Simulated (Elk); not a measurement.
# RbCl (Pm-3m): optical spectra by all-electron TDDFT kernels and BSE, part 2 of 2

Wanted: ε₂ and ε(0) of RbCl (Pm-3m) at five levels, with cost.

Elk 11.2.3 (patched build); LDA with a scissors shift, linear response and BSE, all-electron APW+lo. Known limits of the many-body steps: not at the basis limit; coarse k mesh; bindings not settled in the k mesh.

So far. Step 8 (Adiabatic LDA kernel): ε(0) = 2.34, tallest peak 3.32 at 10.15 eV. Step 10 (BSE): ε(0) = 1.90, tallest peak 4.49 at 8.45 eV; lowest state 6.439 eV.

**11. BSE, triplet (no exchange term)**

Level of this step: Bethe-Salpeter equation on LDA with a scissors shift, all-electron APW+lo (Elk).

elk.in

```
tasks
  185
  186
  187

xctype
  3

rgkmax
  7.0

gmaxvr
  14.0

lmaxo
  7

lorbcnd
  .true.

tshift
  .false.

ngridk
  4 4 4

vkloff
  0.05 0.15 0.25

nempty
  10

swidth
  0.00551

scissor
  0.10398

gmaxrf
  2.5

wplot
  329 100 0
  0.0 0.6046

optcomp
  1 1
  2 2
  3 3

nvbse
  3

ncbse
  3

hxbse
  .false.

sppath
  './'

avec
  7.4379062985 0.0000000000 0.0000000000
  0.0000000000 7.4379062985 0.0000000000
  0.0000000000 0.0000000000 7.4379062985

atoms
  2
  'Rb.in'
  1
  0.0000000000 0.0000000000 0.0000000000
  'Cl.in'
  1
  0.5000000000 0.5000000000 0.5000000000
```

Started as:

```
> OMP_NUM_THREADS=8 elk > log
```

Numbers of over 12 decimals in the logs are rounded to 6 here.

The log of the run:

```text
┌─────────────────────────────────┐
│ Elk code version 11.2.3 started │
└─────────────────────────────────┘

┌────────────────────┐
│ Current task : 185 │
└────────────────────┘

Info(writehmlbse): setting up BSE Hamiltonian matrix
Info(hmldbse): 1 of 64 k-points
Info(hmldbse): 2 of 64 k-points
[... further progress lines ...]

Info(writehmlbse): BSE Hamiltonian matrix written to HMLBSE.OUT

┌────────────────────┐
│ Current task : 186 │
└────────────────────┘
Info(writeevbse): diagonalising the BSE Hamiltonian matrix

Info(writeevbse):
 BSE eigenvectors and eigenvalues written to EVBSE.OUT
 BSE eigenvalues written to EIGVAL_BSE.OUT

┌────────────────────┐
│ Current task : 187 │
└────────────────────┘

Info(dielectric_bse):
 dielectric tensor written to EPSILON_BSE_ij.OUT
 for components
  i = 1, j = 1
  i = 2, j = 2
  i = 3, j = 3

┌──────────────────┐
│ Elk code stopped │
└──────────────────┘
```

It took 13 s on 8 threads of Intel Xeon Platinum 8488C (Sapphire Rapids), shared host; peak memory 0.15 GiB; 98 s of CPU time.

The lowest triplet lies at 6.359 eV; without spin-orbit coupling triplets are dark, so no spectrum is read.

**12. BSE, no direct term**

Edit elk.in of step 11 so:

```diff
@@ -56,3 +56,3 @@
 
-hxbse
+hdbse
   .false.
```

Started as:

```
> OMP_NUM_THREADS=8 elk > log
```

The log of the run:

```text
┌─────────────────────────────────┐
│ Elk code version 11.2.3 started │
└─────────────────────────────────┘

┌────────────────────┐
│ Current task : 185 │
└────────────────────┘

Info(writehmlbse): setting up BSE Hamiltonian matrix
Info(hmlxbse): 1 of 64 k-points
Info(hmlxbse): 2 of 64 k-points
[... further progress lines ...]

Info(writehmlbse): BSE Hamiltonian matrix written to HMLBSE.OUT

┌────────────────────┐
│ Current task : 186 │
└────────────────────┘
Info(writeevbse): diagonalising the BSE Hamiltonian matrix

Info(writeevbse):
 BSE eigenvectors and eigenvalues written to EVBSE.OUT
 BSE eigenvalues written to EIGVAL_BSE.OUT

┌────────────────────┐
│ Current task : 187 │
└────────────────────┘

Info(dielectric_bse):
 dielectric tensor written to EPSILON_BSE_ij.OUT
 for components
  i = 1, j = 1
  i = 2, j = 2
  i = 3, j = 3

┌──────────────────┐
│ Elk code stopped │
└──────────────────┘
```

It took 5.9 s on 8 threads; peak memory 0.15 GiB; 29 s of CPU time.

ε(0) = 1.68, tallest peak 3.31 at 11.45 eV; lowest state 7.615 eV.

**13. BSE, fewer transitions**

Edit elk.in of step 12 so:

```diff
@@ -51,9 +51,6 @@
 nvbse
-  3
+  2
 
 ncbse
-  3
-
-hdbse
-  .false.
+  2
```

Started as:

```
> OMP_NUM_THREADS=8 elk > log
```

The log of the run:

```text
┌─────────────────────────────────┐
│ Elk code version 11.2.3 started │
└─────────────────────────────────┘

┌────────────────────┐
│ Current task : 185 │
└────────────────────┘

Info(writehmlbse): setting up BSE Hamiltonian matrix
Info(hmlxbse): 1 of 64 k-points
Info(hmlxbse): 2 of 64 k-points
[... further progress lines ...]

Info(writehmlbse): BSE Hamiltonian matrix written to HMLBSE.OUT

┌────────────────────┐
│ Current task : 186 │
└────────────────────┘
Info(writeevbse): diagonalising the BSE Hamiltonian matrix

Info(writeevbse):
 BSE eigenvectors and eigenvalues written to EVBSE.OUT
 BSE eigenvalues written to EIGVAL_BSE.OUT

┌────────────────────┐
│ Current task : 187 │
└────────────────────┘

Info(dielectric_bse):
 dielectric tensor written to EPSILON_BSE_ij.OUT
 for components
  i = 1, j = 1
  i = 2, j = 2
  i = 3, j = 3

┌──────────────────┐
│ Elk code stopped │
└──────────────────┘
```

It took 13 s on 8 threads; peak memory 0.14 GiB; 78 s of CPU time.

ε(0) = 1.62, tallest peak 3.30 at 7.40 eV; lowest state 6.502 eV.

**14. BSE, beyond Tamm-Dancoff**

Edit elk.in of step 13 so:

```diff
@@ -51,6 +51,9 @@
 nvbse
-  2
+  3
 
 ncbse
-  2
+  3
+
+bsefull
+  .true.
```

Started as:

```
> OMP_NUM_THREADS=8 elk > log
```

The log of the run:

```text
┌─────────────────────────────────┐
│ Elk code version 11.2.3 started │
└─────────────────────────────────┘

┌────────────────────┐
│ Current task : 185 │
└────────────────────┘

Info(writehmlbse): setting up BSE Hamiltonian matrix
Info(hmlxbse): 1 of 64 k-points
Info(hmlxbse): 5 of 64 k-points
[... further progress lines ...]

Info(writehmlbse): BSE Hamiltonian matrix written to HMLBSE.OUT

┌────────────────────┐
│ Current task : 186 │
└────────────────────┘
Info(writeevbse): diagonalising the BSE Hamiltonian matrix

Info(writeevbse):
 BSE eigenvectors and eigenvalues written to EVBSE.OUT
 BSE eigenvalues written to EIGVAL_BSE.OUT

┌────────────────────┐
│ Current task : 187 │
└────────────────────┘

Info(dielectric_bse):
 dielectric tensor written to EPSILON_BSE_ij.OUT
 for components
  i = 1, j = 1
  i = 2, j = 2
  i = 3, j = 3

┌──────────────────┐
│ Elk code stopped │
└──────────────────┘
```

Run time: 32 s. Hardware: 8 threads; peak memory 0.18 GiB; 3.4 min of CPU time.

ε(0) = 1.90, tallest peak 4.53 at 8.45 eV; lowest state 6.439 eV.

**15. BSE, more valence bands than there are**

Edit elk.in of step 14 so:

```diff
@@ -51,3 +51,3 @@
 nvbse
-  3
+  200
 
@@ -55,5 +55,2 @@
   3
-
-bsefull
-  .true.
```

Started as:

```
> OMP_NUM_THREADS=8 elk > log
```

The log of the run:

```text
┌─────────────────────────────────┐
│ Elk code version 11.2.3 started │
└─────────────────────────────────┘

┌────────────────────┐
│ Current task : 185 │
└────────────────────┘

Error(genidxbse): not enough valence states, reduce nvbse
```

Elapsed: 0.32 s, on 8 threads; peak memory 0.07 GiB.

The run stopped with an error after 0.32 s.

The program's words: Error(genidxbse): not enough valence states, reduce nvbse

The fault put into this input: more valence bands than there are.

**16. The spectra together**

All on the shifted 4×4×4 mesh, broadened by 0.15 eV. Times are wall times on 8 threads of Intel Xeon Platinum 8488C (Sapphire Rapids), shared host, good to a factor of about two. BSE times leave out the screening step.

| level | ε(0) | tallest peak (eV) | height | lowest state (eV) | binding (eV) | time |
| --- | --- | --- | --- | --- | --- | --- |
| independent particles | 2.49 | 10.10 | 4.03 | - | - | 0.97 s |
| RPA with local fields | 2.23 | 10.15 | 3.00 | - | - | 2.5 s |
| bootstrap kernel | 2.66 | 9.25 | 6.25 | - | - | 3 s |
| adiabatic LDA kernel | 2.34 | 10.15 | 3.32 | - | - | 3 s |
| BSE | 1.90 | 8.45 | 4.49 | 6.439 | 1.167 | 18 s |
| BSE, triplet (no exchange term) | - | - | - | 6.359 | 1.248 | 13 s |
| BSE, no direct term | 1.68 | 11.45 | 3.31 | 7.615 | -0.008 | 5.9 s |
| BSE, fewer transitions | 1.62 | 7.40 | 3.30 | 6.502 | 1.105 | 13 s |
| BSE, beyond Tamm-Dancoff | 1.90 | 8.45 | 4.53 | 6.439 | 1.168 | 32 s |

**17. Summary of results**

```yaml
lda_gap: 4.53 eV
tb09_gap: 7.39 eV (loop not fully converged; the shift rests on it)
lowest_exciton_bse: 6.44 eV (not settled in the k mesh)
kernel_nearest_to_bse: bootstrap kernel
```

In words: Judged by the weight under ε₂ up to 1 eV above the direct gap, bootstrap kernel comes nearest to BSE (38 % of it); the others hold 12 % (independent particles), 11 % (adiabatic LDA kernel) and 11 % (RPA with local fields). BSE puts the lowest exciton at 6.44 eV, 1.17 eV under the least direct gap on this mesh; one mesh cell's Coulomb term is 1.16 eV, so the binding is not shown settled. Local fields lower ε(0) from 2.49 to 2.23. BSE gives 1.90 from its narrow window of bands, against 1.68 without the direct term. No kernel puts its tallest peak under the direct gap; smaller peaks under it are not judged by this test. The variant «triplet (no exchange term)» moves the lowest state by −0.080 eV. The variant «no direct term» moves the lowest state by +1.175 eV. The variant «fewer transitions» moves the lowest state by +0.062 eV. The variant «beyond Tamm-Dancoff» moves the lowest state by under 1 meV. The mesh is coarse and the basis for empty states light, so peak shapes are jagged and only trends between levels carry over. The shifted mesh breaks the symmetry, so axes that should agree can differ.

[Paths, hosts, dates, memory and timing lines, banners, echoed tables and standing remarks are left out of the program output.]

[Logs are printed without paths, hosts, clocks, repeated set-up lines and the standing remarks that a program may print on its own settings, such as how far it seeks lower states.]

[Runs of the session that timed out or met a known fault of the program may be left out.]

[Hosts, paths, dates, database ids (printed as entryN), source tags and the programs' standing remarks are cut or masked in the printed files.]
